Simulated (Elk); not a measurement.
**KCl (Sylvite): optical spectra by all-electron TDDFT kernels and BSE**

Wanted: ε₂ and ε(0) of KCl (Sylvite) at five levels, with cost.

Method: PBE with a scissors shift, linear response and BSE, all-electron APW+lo, in Elk 11.2.3 (patched build).

## 1. Starting point

It takes space group Fm-3m (No. 225, cubic). The conventional cell has a = 6.293 Å, b = 6.293 Å, c = 6.293 Å, α = 90.00°, β = 90.00°, γ = 90.00°. Nearest to K lie 6 Cl at 3.15 Å. Nearest to Cl lie 6 K at 3.15 Å. Farther neighbours and most contacts between anions are not listed.

The cell and positions come from the Crystallography Open Database and are kept as given unless a step says otherwise.

## 2. Ground state

File elk.in:

```
tasks
  0

xctype
  20

rgkmax
  8.5

gmaxvr
  18.0

lmaxapw
  10

lmaxo
  8

nxlo
  2

lorbcnd
  .true.

autolinengy
  .true.

tshift
  .false.

ngridk
  6 6 6

swidth
  0.0005

maxscl
  80

sppath
  './'

avec
  -0.0000000000 5.9459665594 5.9459665594
  5.9459665594 0.0000000000 5.9459665594
  5.9459665594 5.9459665594 -0.0000000000

atoms
  2
  'K.in'
  1
  0.0000000000 0.0000000000 0.0000000000
  'Cl.in'
  1
  0.5000000000 0.5000000000 0.5000000000
```

Run with:

```bash
$ OMP_NUM_THREADS=4 elk > log
```

Numbers of over 12 decimals in the logs are rounded to 6 here.

What it wrote:

```text
┌─────────────────────────┐
│ Elk code version 11.2.3 │
└─────────────────────────┘

All units are atomic (Hartree, Bohr, etc.)

┌─────────────────────────────────────────────────┐
│ Ground-state run starting from atomic densities │
└─────────────────────────────────────────────────┘

Lattice vectors :
  -0.000000000       5.945966559       5.945966559
   5.945966559       0.000000000       5.945966559
   5.945966559       5.945966559      -0.000000000

Reciprocal lattice vectors :
 -0.5283569328      0.5283569328      0.5283569328
  0.5283569328     -0.5283569328      0.5283569328
  0.5283569328      0.5283569328     -0.5283569328

Unit cell volume      :    420.4335674
Brillouin zone volume :   0.5899867011

Muffin-tin inner radius fraction :   0.1000000000E-01

Nuclei treated as point charges

Species : 1 (K)
 parameters loaded from : K.in
 name : potassium
 nuclear charge    :   -19.00000000
 electronic charge :    19.00000000
 atomic mass :    71271.84090
 muffin-tin radius :    2.400000000
 number of radial points in muffin-tin :    993
 inner part over the whole radius :   0.9891652203E-02
 number on inner part of muffin-tin    :    697
 approximate nuclear radius :   0.6514746337E-04
 number of mesh points to nuclear radius :    319
 atomic positions (lattice), magnetic fields (Cartesian) :
  1 :   0.00000000  0.00000000  0.00000000    0.00000000  0.00000000  0.00000000

Species : 2 (Cl)
 parameters loaded from : Cl.in
 name : chlorine
 nuclear charge    :   -17.00000000
 electronic charge :    17.00000000
 atomic mass :    64626.86550
 muffin-tin radius :    2.200000000
 number of radial points in muffin-tin :    793
 inner part over the whole radius :   0.9992010025E-02
 number on inner part of muffin-tin    :    555
 approximate nuclear radius :   0.6305718926E-04
 number of mesh points to nuclear radius :    253
 atomic positions (lattice), magnetic fields (Cartesian) :
  1 :   0.50000000  0.50000000  0.50000000    0.00000000  0.00000000  0.00000000

Total number of atoms per unit cell :    2
Total muffin-tin volume :    102.5080739
 ratio of muffin-tin to unit cell volume :   0.2438151514

Spin treatment :
 spin-unpolarised

Number of Bravais lattice symmetries :   48
Number of crystal symmetries         :   48
Crystal has inversion symmetry
Real symmetric eigensolver will be used

k-point grid :      6     6     6
k-point offset :    0.000000000       0.000000000       0.000000000
k-point set is reduced with full crystal symmetry group
Total number of k-points :       16

Muffin-tin radius times maximum |G+k| :    8.500000000
 using average radius
Maximum |G+k| for APW functions       :    3.695652174
Maximum (1/2)|G+k|²                   :    6.828922495
Maximum |G| for potential and density :    18.00000000
Constant for pseudocharge density :   11
 order of it for each species :   18  18
[...]
│ Loop number : 1 │
└─────────────────┘

Energies :
 Fermi                       :    -0.148850
 sum of occupied eigenvalues :     -613.37552380936
 electron kinetic            :      1070.8578987936
 core electron kinetic       :      1016.4362345220
 Coulomb                     :     -2073.2099798238
 Coulomb potential           :     -1599.8878860283
 nuclear-nuclear             :     -154.90029059959
 electron-nuclear            :     -2239.4740172774
 Hartree                     :      321.16432805314
 Madelung                    :     -1273.2660368097
 xc potential                :     -84.345536574697
 exchange                    :     -60.356968350235
 correlation                 :     -1.421539
 electron entropic           :    -0.10452462827089E-11
 total energy                :     -1064.1305886199

Difference between fixed linearisation and Fermi energies (dlefe) :  -0.1807252000

Density of states at Fermi energy :   0.1999526992E-06
 (states/Hartree/unit cell)

Estimated indirect band gap :   0.2170129600
 from k-point 1 to k-point 1
Estimated direct band gap   :   0.2170129600
 at k-point 1

Charges :
 core                        :    20.00000000
 valence                     :    16.00000000
 interstitial                :    2.618031722
 muffin-tins (core leakage)
  species : 1 (K)
   atom 1                    :    17.54760748     ( -0.1028661600E-06)
  species : 2 (Cl)
   atom 1                    :    15.83436080     (  0.1478424174E-04)
 total in muffin-tins        :    33.38196828
 total calculated charge     :    35.99997890
 total charge                :    36.00000000
 error                       :   0.2110464439E-04

[... loops left out ...]

┌──────────────────┐
│ Loop number : 15 │
└──────────────────┘

Energies :
 Fermi                       :    -0.15943662919258E-01
 sum of occupied eigenvalues :     -609.28616118642
 electron kinetic            :      1070.2661731747
 core electron kinetic       :      1016.0515175627
 Coulomb                     :     -2072.3382198154
 Coulomb potential           :     -1599.7453090400
 nuclear-nuclear             :     -154.90029059959
 electron-nuclear            :     -2237.7568965822
 Hartree                     :      320.31896736638
 Madelung                    :     -1272.4655652954
 xc potential                :     -79.807025321123
 exchange                    :     -60.279941238884
 correlation                 :     -1.420996
 electron entropic           :    -0.10325481337962E-11
 total energy                :     -1063.7729837619

Difference between fixed linearisation and Fermi energies (dlefe) :  -0.2019779727

Density of states at Fermi energy :   0.1999575637E-06
 (states/Hartree/unit cell)

Estimated indirect band gap :   0.1909186675
 from k-point 1 to k-point 1
Estimated direct band gap   :   0.1909186675
 at k-point 1

Charges :
 core                        :    20.00000000
 valence                     :    16.00000000
 interstitial                :    2.717462636
 muffin-tins (core leakage)
  species : 1 (K)
   atom 1                    :    17.59508911     ( -0.1017727520E-06)
  species : 2 (Cl)
   atom 1                    :    15.68744826     (  0.1517109125E-04)
 total in muffin-tins        :    33.28253736
 total calculated charge     :    35.99997803
 total charge                :    36.00000000
 error                       :   0.2197083590E-04

┌──────────────────────────────┐
│ Self-consistent loop stopped │
└──────────────────────────────┘

Wrote STATE.OUT
```

Wall time 11 s (4 threads of Arm Neoverse V1, shared host); peak memory 0.2 GiB.

Gap 5.20 eV, least direct gap 5.20 eV on this mesh.

## 3. TB09 potential

Edit elk.in of step 2 so:

```diff
@@ -4,3 +4,3 @@
 xctype
-  20
+  100 208 12
 
@@ -18,9 +18,3 @@
 
-nxlo
-  2
-
 lorbcnd
-  .true.
-
-autolinengy
   .true.
@@ -37,3 +31,15 @@
 maxscl
-  80
+  200
+
+mixtype
+  1
+
+epspot
+  1.e-5
+
+epsengy
+  1.0
+
+beta0
+  0.05
```

Run with:

```bash
$ OMP_NUM_THREADS=4 elk > log
```

What it wrote:

```text
┌─────────────────────────┐
│ Elk code version 11.2.3 │
└─────────────────────────┘

All units are atomic (Hartree, Bohr, etc.)

┌─────────────────────────────────────────────────┐
│ Ground-state run starting from atomic densities │
└─────────────────────────────────────────────────┘

Lattice vectors :
  -0.000000000       5.945966559       5.945966559
   5.945966559       0.000000000       5.945966559
   5.945966559       5.945966559      -0.000000000

Reciprocal lattice vectors :
 -0.5283569328      0.5283569328      0.5283569328
[...]
valence                     :    16.00000000
 interstitial                :    2.416155961
 muffin-tins (core leakage)
  species : 1 (K)
   atom 1                    :    17.67136589     ( -0.1110036418E-06)
  species : 2 (Cl)
   atom 1                    :    15.91247815     (  0.1441341849E-04)
 total in muffin-tins        :    33.58384404
 total calculated charge     :    35.99997750
 total charge                :    36.00000000
 error                       :   0.2250302988E-04

Tran-Blaha '09 constant c :    1.405825209

┌──────────────────────────────┐
│ Self-consistent loop stopped │
└──────────────────────────────┘

Wrote STATE.OUT
[key lines of the parts left out:]
total energy                :     -1001.6675991609
```

The job ended after 59 s (4 threads; peak memory 0.2 GiB; 2.7 min of CPU time).

Gap 8.38 eV, least direct gap 8.38 eV on this mesh. The shift taken is 3.182 eV.

## 4. Shifted mesh for spectra

Spectra converge faster on a mesh shifted off the symmetry points, so the states are solved again there.

Edit elk.in of step 3 so:

```diff
@@ -4,3 +4,3 @@
 xctype
-  100 208 12
+  20
 
@@ -18,3 +18,9 @@
 
+nxlo
+  2
+
 lorbcnd
+  .true.
+
+autolinengy
   .true.
@@ -25,3 +31,3 @@
 ngridk
-  6 6 6
+  4 4 4
 
@@ -31,15 +37,9 @@
 maxscl
-  200
+  80
 
-mixtype
-  1
+vkloff
+  0.05 0.15 0.25
 
-epspot
-  1.e-5
-
-epsengy
-  1.0
-
-beta0
-  0.05
+nempty
+  10
```

Run with:

```bash
$ OMP_NUM_THREADS=4 elk > log
```

What it wrote:

```text
┌─────────────────────────┐
│ Elk code version 11.2.3 │
└─────────────────────────┘

All units are atomic (Hartree, Bohr, etc.)

┌─────────────────────────────────────────────────┐
│ Ground-state run starting from atomic densities │
└─────────────────────────────────────────────────┘

Lattice vectors :
  -0.000000000       5.945966559       5.945966559
   5.945966559       0.000000000       5.945966559
   5.945966559       5.945966559      -0.000000000

Reciprocal lattice vectors :
 -0.5283569328      0.5283569328      0.5283569328
[...]
Charges :
 core                        :    20.00000000
 valence                     :    16.00000000
 interstitial                :    2.717431703
 muffin-tins (core leakage)
  species : 1 (K)
   atom 1                    :    17.59508484     ( -0.1017722049E-06)
  species : 2 (Cl)
   atom 1                    :    15.68748346     (  0.1517115372E-04)
 total in muffin-tins        :    33.28256830
 total calculated charge     :    35.99997833
 total charge                :    36.00000000
 error                       :   0.2166687771E-04

┌──────────────────────────────┐
│ Self-consistent loop stopped │
└──────────────────────────────┘

Wrote STATE.OUT
[key lines of the parts left out:]
total energy                :     -1063.7729779171
```

It took 29 s on 4 threads; peak memory 0.21 GiB.

Gap 5.28 eV, least direct gap 5.28 eV on this mesh.

## 5. Independent particles

The simplest spectrum: a sum over transitions, no local fields.

Edit elk.in of step 4 so:

```diff
@@ -1,3 +1,4 @@
 tasks
-  0
+  120
+  121
 
@@ -33,8 +34,2 @@
 
-swidth
-  0.0005
-
-maxscl
-  80
-
 vkloff
@@ -44,2 +39,20 @@
   10
+
+swidth
+  0.00551
+
+scissor
+  0.11694
+
+gmaxrf
+  2.5
+
+wplot
+  347 100 0
+  0.0 0.6386
+
+optcomp
+  1 1
+  2 2
+  3 3
```

Run with:

```bash
$ OMP_NUM_THREADS=4 elk > log
```

What it wrote:

```text
┌─────────────────────────────────┐
│ Elk code version 11.2.3 started │
└─────────────────────────────────┘

Info(readinput): the functional depends on the density's gradient
 muffin-tin radial points multiplied by    2.00000
 (not where nrmtscf is given)

┌────────────────────┐
│ Current task : 120 │
└────────────────────┘

Info(genpmat): 1 of 64 k-points
Info(genpmat): 2 of 64 k-points
[... further progress lines ...]

Info(writepmat):
 momentum matrix elements written to file PMAT.OUT

┌────────────────────┐
│ Current task : 121 │
└────────────────────┘
Info(dielectric): 1 of 64 k-points
Info(dielectric): 2 of 64 k-points
[... further progress lines ...]

Info(dielectric):
 dielectric tensor written to EPSILON_ij.OUT
 optical conductivity written to SIGMA_ij.OUT
 for components
  i = 1, j = 1
  i = 2, j = 2
  i = 3, j = 3

┌──────────────────┐
│ Elk code stopped │
└──────────────────┘
```

Run time: 1.4 s. Hardware: 4 threads; peak memory 0.14 GiB; 4.4 s of CPU time.

ε(0) = 2.19, tallest peak 3.88 at 13.42 eV.

## 6. RPA with local fields

Local fields come in through the Hartree kernel.

Edit elk.in of step 5 so:

```diff
@@ -1,4 +1,3 @@
 tasks
-  120
-  121
+  320
 
@@ -47,3 +46,3 @@
 gmaxrf
-  2.5
+  1.5
 
@@ -57,2 +56,5 @@
   3 3
+
+fxctype
+  1
```

Run with:

```bash
$ OMP_NUM_THREADS=4 elk > log
```

What it wrote:

```text
┌─────────────────────────────────┐
│ Elk code version 11.2.3 started │
└─────────────────────────────────┘

Info(readinput): the functional depends on the density's gradient
 muffin-tin radial points multiplied by    2.00000
 (not where nrmtscf is given)

┌────────────────────┐
│ Current task : 320 │
└────────────────────┘
Info(tddftlr): 1 of 64 k-points
Info(tddftlr): 2 of 64 k-points
[... further progress lines ...]

Info(tddftlr):
 Dielectric tensor written to EPSILON_TDDFT_ij.OUT
 Inverse written to EPSINV_TDDFT_ij.OUT
 Macroscopic part written to EPSM_TDDFT_ij.OUT
 for components
  i = 1, j = 1
  i = 2, j = 2
  i = 3, j = 3

 Faraday angle parameters Δδ and Δβ written to FARADAY.OUT
 MOKE Kerr angle written to KERR_TDDFT.OUT
 Magnetic linear dichroism (MLD) spectrum written to MLD.OUT

 Note that the q-vector is zero and therefore the head of the
 tensor is a 3 × 3 matrix and the wings are 3 × ngrf matrices

┌──────────────────┐
│ Elk code stopped │
└──────────────────┘
```

The job ended after 4.4 s (4 threads; peak memory 0.17 GiB).

ε(0) = 1.93, tallest peak 2.45 at 14.17 eV.

## 7. Bootstrap kernel

The bootstrap kernel is long-ranged and tied to the screening, and can bind an exciton.

Edit elk.in of step 6 so:

```diff
@@ -58,3 +58,3 @@
 fxctype
-  1
+  210
```

Run with:

```bash
$ OMP_NUM_THREADS=4 elk > log
```

What it wrote:

```text
┌─────────────────────────────────┐
│ Elk code version 11.2.3 started │
└─────────────────────────────────┘

Info(readinput): the functional depends on the density's gradient
 muffin-tin radial points multiplied by    2.00000
 (not where nrmtscf is given)

┌────────────────────┐
│ Current task : 320 │
└────────────────────┘
Info(tddftlr): 1 of 64 k-points
Info(tddftlr): 2 of 64 k-points
[... further progress lines ...]
Info(tddftlr): done 10 bootstrap iterations
 head of matrix v⁻¹⸍² f_xc v⁻¹⸍² :   0.3057855566
  multiplied by -4π gives α :   -3.842614632
Info(tddftlr): done 20 bootstrap iterations
 head of matrix v⁻¹⸍² f_xc v⁻¹⸍² :   0.3053616691
  multiplied by -4π gives α :   -3.837287906

Info(tddftlr):
 Dielectric tensor written to EPSILON_TDDFT_ij.OUT
 Inverse written to EPSINV_TDDFT_ij.OUT
 Macroscopic part written to EPSM_TDDFT_ij.OUT
 for components
  i = 1, j = 1
  i = 2, j = 2
  i = 3, j = 3

 Faraday angle parameters Δδ and Δβ written to FARADAY.OUT
 MOKE Kerr angle written to KERR_TDDFT.OUT
 Magnetic linear dichroism (MLD) spectrum written to MLD.OUT

 Note that the q-vector is zero and therefore the head of the
 tensor is a 3 × 3 matrix and the wings are 3 × ngrf matrices

┌──────────────────┐
│ Elk code stopped │
└──────────────────┘
```

Elapsed: 4.8 s, on 4 threads; peak memory 0.17 GiB; 17 s of CPU time.

ε(0) = 2.28, tallest peak 5.66 at 9.41 eV.

## 8. Adiabatic LDA kernel

A local kernel lacks the 1/q² term that binds excitons in a solid.

Edit elk.in of step 7 so:

```diff
@@ -58,3 +58,3 @@
 fxctype
-  210
+  3
```

Run with:

```bash
$ OMP_NUM_THREADS=4 elk > log
```

What it wrote:

```text
┌─────────────────────────────────┐
│ Elk code version 11.2.3 started │
└─────────────────────────────────┘

Info(readinput): the functional depends on the density's gradient
 muffin-tin radial points multiplied by    2.00000
 (not where nrmtscf is given)

┌────────────────────┐
│ Current task : 320 │
└────────────────────┘
Info(tddftlr): 1 of 64 k-points
Info(tddftlr): 2 of 64 k-points
[... further progress lines ...]

Info(tddftlr):
 Dielectric tensor written to EPSILON_TDDFT_ij.OUT
 Inverse written to EPSINV_TDDFT_ij.OUT
 Macroscopic part written to EPSM_TDDFT_ij.OUT
 for components
  i = 1, j = 1
  i = 2, j = 2
  i = 3, j = 3

 Faraday angle parameters Δδ and Δβ written to FARADAY.OUT
 MOKE Kerr angle written to KERR_TDDFT.OUT
 Magnetic linear dichroism (MLD) spectrum written to MLD.OUT

 Note that the q-vector is zero and therefore the head of the
 tensor is a 3 × 3 matrix and the wings are 3 × ngrf matrices

┌──────────────────┐
│ Elk code stopped │
└──────────────────┘
```

Run time: 6.7 s. Hardware: 4 threads; peak memory 0.17 GiB.

ε(0) = 2.01, tallest peak 3.01 at 14.12 eV.

## 9. Inverse dielectric matrix

The static inverse dielectric matrix screens the electron-hole attraction in the next steps.

Edit elk.in of step 8 so:

```diff
@@ -1,3 +1,3 @@
 tasks
-  320
+  180
 
@@ -46,3 +46,3 @@
 gmaxrf
-  1.5
+  2.5
 
@@ -56,5 +56,2 @@
   3 3
-
-fxctype
-  3
```

Run with:

```bash
$ OMP_NUM_THREADS=4 elk > log
```

What it wrote:

```text
┌─────────────────────────────────┐
│ Elk code version 11.2.3 started │
└─────────────────────────────────┘

Info(readinput): the functional depends on the density's gradient
 muffin-tin radial points multiplied by    2.00000
 (not where nrmtscf is given)

┌────────────────────┐
│ Current task : 180 │
└────────────────────┘

Info(epsinv): 1 of 8 q-points
Info(epsinv): 2 of 8 q-points
[... further progress lines ...]

Info(writeepsinv):
 inverse RPA dielectric function, ϵ⁻¹(G,G',q,w), written to EPSINV.OUT

┌──────────────────┐
│ Elk code stopped │
└──────────────────┘
```

Elapsed: 52 s, on 4 threads; peak memory 0.16 GiB.

## 10. BSE

Light makes an electron and a hole together. The Bethe-Salpeter equation adds their screened attraction and their exchange, in a window of bands around the gap.

Edit elk.in of step 9 so:

```diff
@@ -1,3 +1,5 @@
 tasks
-  180
+  185
+  186
+  187
 
@@ -57,2 +59,8 @@
 
+nvbse
+  3
+
+ncbse
+  3
+
 sppath
```

Run with:

```bash
$ OMP_NUM_THREADS=4 elk > log
```

What it wrote:

```text
┌─────────────────────────────────┐
│ Elk code version 11.2.3 started │
└─────────────────────────────────┘

Info(readinput): the functional depends on the density's gradient
 muffin-tin radial points multiplied by    2.00000
 (not where nrmtscf is given)

┌────────────────────┐
│ Current task : 185 │
└────────────────────┘

Info(writehmlbse): setting up BSE Hamiltonian matrix
Info(hmlxbse): 1 of 64 k-points
Info(hmlxbse): 2 of 64 k-points
[... further progress lines ...]

Info(writehmlbse): BSE Hamiltonian matrix written to HMLBSE.OUT

┌────────────────────┐
│ Current task : 186 │
└────────────────────┘
Info(writeevbse): diagonalising the BSE Hamiltonian matrix

Info(writeevbse):
 BSE eigenvectors and eigenvalues written to EVBSE.OUT
 BSE eigenvalues written to EIGVAL_BSE.OUT

┌────────────────────┐
│ Current task : 187 │
└────────────────────┘

Info(dielectric_bse):
 dielectric tensor written to EPSILON_BSE_ij.OUT
 for components
  i = 1, j = 1
  i = 2, j = 2
  i = 3, j = 3

┌──────────────────┐
│ Elk code stopped │
└──────────────────┘
```

The job ended after 44 s (4 threads; peak memory 0.17 GiB).

ε(0) = 1.70, tallest peak 4.75 at 7.01 eV; lowest state 6.987 eV.

The ε₂, BSE has structure finer than the step of the table below, so its rows give means over 0.5 eV, whole bins alone (the curve runs from 0 to 17.3 eV). Peaks (eV: height): 7.01: 4.75, 7.86: 3.46, 8.41: 4.20, 9.26: 1.63, 10.32: 1.30, 11.72: 2.35.

Broadening 0.15 eV; scissors 3.18 eV from TB09; shifted mesh; transition window only; mean of xx, yy and zz. Limits: finite bands, cutoff and mesh; exciton not shown settled in the k mesh. ε₂, BSE against photon energy; means over each step:

```csv
photon energy (eV),"ε₂, BSE"
0.5,0.00156
1.0,0.00319
1.5,0.00499
2.0,0.00706
2.5,0.00957
3.0,0.0127
3.5,0.0170
4.0,0.0230
4.5,0.0321
5.0,0.0474
5.5,0.0773
6.0,0.155
6.5,0.573
7.0,3.04
7.5,1.32
8.0,2.44
8.5,2.88
9.0,1.25
9.5,1.07
10.0,0.914
10.5,1.10
11.0,0.650
11.5,1.15
12.0,1.25
12.5,0.459
13.0,0.162
13.5,0.0570
14.0,0.0328
14.5,0.0228
15.0,0.0172
15.5,0.0135
16.0,0.0110
16.5,0.00913
17.0,0.00772
```

[end of part 1 of 2]

[Paths, hosts, dates, memory and timing lines, banners, echoed tables and standing remarks are left out of the program output.]

[Logs are printed without paths, hosts, clocks, repeated set-up lines and the standing remarks that a program may print on its own settings, such as how far it seeks lower states.]

[Runs of the session that timed out or met a known fault of the program may be left out.]

[Hosts, paths, dates, database ids (printed as entryN), source tags and the programs' standing remarks are cut or masked in the printed files.]
